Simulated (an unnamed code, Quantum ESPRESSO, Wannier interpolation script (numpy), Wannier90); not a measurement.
# ZrTi: spin Hall conductivity from Wannier functions, part 3 of 3

Wanted: a Wannier model of ZrTi with spin–orbit coupling and its spin Hall conductivity.

Quantum ESPRESSO and Wannier90; PBE, plane waves, spinors with spin–orbit coupling; Wannier interpolation.

So far. Step 8 (Sums over the zone): The model follows the run's bands within 1.5 eV of the Fermi energy to 20 meV r.m.s. and 93 meV at worst, inside the 50 and 400 meV that were set as limits. Step 8 (Sums over the zone): On the meshes from coarse to fine the spin Hall component z:xy at 100 K reads -117, -35 and -54 (hbar/e) S/cm. The last step changes it by about 35 %, so the sum is not converged.

## Step 9: Spin Hall conductivity by postw90

Level of this step: PBE plane-wave DFT on spinors with spin-orbit coupling, PseudoDojo norm-conserving fully relativistic potentials; Wannier interpolation, rigid bands, intrinsic parts (Wannier90).

postw90 gives one component by its own formula, as a check of size and sign.

Input file w.win:

```
(the same file with)
berry = true
berry_task = shc
shc_method = qiao
berry_kmesh = 15 15 9
shc_alpha = 1
shc_beta = 2
shc_gamma = 3
kubo_adpt_smr = false
kubo_smr_fixed_en_width = 0.1
fermi_energy_min = 12.7081
fermi_energy_max = 14.7081
fermi_energy_step = 0.1
```

The run is started by

```sh
> OMP_NUM_THREADS=1 mpirun -n 2 postw90.x w > shc.out
```

What it wrote:

```text
[excerpt: banners, tables of k-points and intermediate centres left out]
                                    SYSTEM
                                    ------
                              Lattice Vectors (Ang)
                    a_1     3.111935   0.000000   0.000000
                    a_2     0.000000   3.111935   0.000000
                    a_3     0.000000   0.000000   4.197765
                   Unit Cell Volume:      40.65174  (Ang^3)
                        Reciprocal-Space Vectors (Ang^-1)
                    b_1     2.019061   0.000000   0.000000
                    b_2     0.000000   2.019061   0.000000
                    b_3     0.000000   0.000000   1.496793
 *----------------------------------------------------------------------------*
 |   Site       Fractional Coordinate          Cartesian Coordinate (Ang)     |
 +----------------------------------------------------------------------------+
 | zr   1   0.50000   0.50000   0.50000   |    1.55597   1.55597   2.09888    |
 | ti   1   0.00000   0.00000   0.00000   |    0.00000   0.00000   0.00000    |
 *----------------------------------------------------------------------------*
 *-------------------------------- POSTW90 -----------------------------------*
 |  Number of Wannier Functions               :                36             |
 |  Number of electrons per state             :                 1             |
 |  Scissor shift applied to conduction bands :             0.000             |
 |  Number of valence bands                   :       not defined             |
 |  Fermi energy     :      21 steps from   12.708 to   14.708 eV             |
 |  Output verbosity (1=low, 5=high)          :                 1             |
 |  Timing Level (1=low, 5=high)              :                 1             |
[... cut ...]
 | Completeness relation is fully satisfied [Eq. (B1), PRB 56, 12847 (1997)]  |
 +----------------------------------------------------------------------------+
 |                  b_k Vectors (Ang^-1) and Weights (Ang^2)                  |
 |                  ----------------------------------------                  |
 |            No.         b_k(x)      b_k(y)      b_k(z)        w_b           |
 |            ---        --------------------------------     --------        |
 +----------------------------------------------------------------------------+
 |                           b_k Directions (Ang^-1)                          |
 |                           -----------------------                          |
 |            No.           x           y           z                         |
 |            ---        --------------------------------                     |
 +----------------------------------------------------------------------------+
 Reading restart information from file w.chk :
 written on   at 21:27:27 ... done
 Reading overlaps from w.mmn in get_AA_R
 Computed and read Wannier centres different. This can happen for guiding_centres=T
 Reading spin matrices from w.spn in get_SS_R : Created
 Reading spin matrices from w.spn in get_SHC_R : Created
 Reading overlaps from w.mmn in get_SHC_R
 Properties calculated in module  b e r r y
   * Spin Hall Conductivity
     Qiao's SHC (Phys.Rev.B 98.214402)
     Fermi energy scan
 Calculation started
   k-points       wall      diff
 Interpolation grid: 15 15 9
 Using fixed smearing
       fixed smearing width    0.100 eV
 Output data files related to Spin Hall conductivity:
   * w-shc-fermiscan.dat
 All done: postw90 exiting
```

Hardware: 2 MPI ranks of Arm Neoverse V2, shared host.

T = 0 K, mesh [15, 15, 9]. The spin Hall conductivity, z:xy by shift of the Fermi energy, zero at the Fermi energy typed for the model:

| shift of the Fermi energy (eV) | spin Hall conductivity, z:xy ((hbar/e) S/cm) |
| --- | --- |
| -1.000 | 49.1 |
| -0.900 | 29.4 |
| -0.800 | 19.9 |
| -0.700 | 4.8 |
| -0.600 | 18.4 |
| -0.500 | -13.9 |
| -0.400 | -34.8 |
| -0.300 | -3.2 |
| -0.200 | 39.4 |
| -0.100 | 27.8 |
| 0.000 | -36.6 |
| 0.100 | -29.2 |
| 0.200 | 15.2 |
| 0.300 | -0.4 |
| 0.400 | -21.3 |
| 0.500 | -57.9 |
| 0.600 | -147 |
| 0.700 | -202 |
| 0.800 | -323 |
| 0.900 | -278 |
| 1.000 | -266 |

The scan is centred on the Fermi energy typed for the model. At zero temperature and on this coarse mesh it is a rough check: at zero shift it gives -36.6, and the dense sum at 100 K gave -53.7 for this component. The two also damp close pairs of states differently (0.1 and 0.02 eV), which matters where spin–orbit splittings are that small.

## Step 10: Summary of results

```
spin Hall conductivity z:xy (spin:current,field) at 100 K                                        : -54 (hbar/e) S/cm
orbital Hall conductivity z:xy at 100 K, atom-centred L of d and f shells and p of p-block atoms : 3361 (hbar/e) S/cm
Wannier functions                                                                                : 36, miss along the path 20 meV r.m.s. near the Fermi energy
```

In words: The spin Hall conductivity z:xy is -54 (hbar/e) S/cm (in doubt, see below). The largest component of the tensor is another one, x:yz with 133 on the last mesh and 122 on the one before. In doubt: the spin Hall value (not converged in the mesh; on the coarsest mesh the averaging over the point group removed a part that isn't small against it). Only the intrinsic part is computed; wherever there are carriers, scattering adds side-jump and skew parts of either sign. The cell comes from a database of computed structures and need not be a phase that has been made.

[Logs and program files are shortened in this print: banners, set-up blocks, solver, clock and traceback lines can be left out without a mark of their own.]

[Logs are printed without paths, hosts, clocks, repeated set-up lines and the standing remarks that a program may print on its own settings, such as how far it seeks lower states.]

[Hosts, paths, dates, database ids (printed as entryN), source tags and the programs' standing remarks are cut or masked in the printed files.]

[Where a cell is said to come from a database of computed structures, the database is the Materials Project.]

[Lattice constants of own cells that a recipe calls measured were typed without a cited source.]

[This study's Quantum ESPRESSO runs used version 7.5.]
